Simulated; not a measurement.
In doubt: masses and optical values from hybrid runs of this build are listed as unsure, which bears on the screening that GW takes from such a start; one-shot GW on d or f shells is unsure, so the values of those runs are not to be relied on.

Two G0W0 runs on BaSrCeTiO6 (F-43m).

```xyz
10
Lattice="0.0000 4.2146 4.2146 4.2146 0.0000 4.2146 4.2146 4.2146 0.0000" Properties=species:S:1:pos:R:3 pbc="T T T"
Ba    2.1073    2.1073    2.1073
Sr    6.3218    6.3218    6.3218
Ce    0.0000    0.0000    0.0000
Ti    4.2146    4.2146    4.2146
O     2.2293    4.2146    4.2146
O     6.1998    4.2146    4.2146
O     4.2146    4.2146    6.1998
O     4.2146    4.2146    2.2293
O     4.2146    2.2293    4.2146
O     4.2146    6.1998    4.2146
```

The cell and positions are those that the Materials Project relaxed with its own functionals (PBE, PBE+U or r2SCAN), kept fixed. Spin-orbit coupling is left out unless a run names it.

The first (start HSE06, 4×4×4 mesh, 821 empty bands, screening to 180 eV, PAW set soft_1 files; 1 × NVIDIA H100 80GB HBM3 (shared by 6 runs) with 2 threads of AMD EPYC 7R13 (Zen 3), shared host) gave, on its mesh: starting gap 4.01 eV, G0W0 gap 5.19 eV, RPA ε∞ (mean) 4.06, 2.1 min.

The second gave: starting gap 4.78 eV, G0W0 gap 4.99 eV, RPA ε∞ (mean) 3.80, 1.8 min.

Q: What was changed in the input? Choose among start, files, mesh, bands and cutoff, frequency model or another key.

Changed: start from HSE06 to PBE0. A jump of this size in the start, with ε∞ moving the other way, marks another functional. Other changes could give like numbers; this is the one that was made.

Limits: not at the basis limit; f levels unsure; no spin polarisation; f levels unsure; no spin-orbit coupling.

[Paths, hosts, dates, memory and timing lines, banners, echoed tables and standing remarks are left out of the program output.]

[Logs are printed without paths, hosts, clocks, repeated set-up lines and the standing remarks that a program may print on its own settings, such as how far it seeks lower states.]

[Runs of the session that timed out or met a known fault of the program may be left out.]

[Cells called generated may have been cut or substituted from an entry of the Crystallography Open Database or the Materials Project.]

[Hosts, paths, dates, database ids (printed as entryN), source tags and the programs' standing remarks are cut or masked in the printed files.]
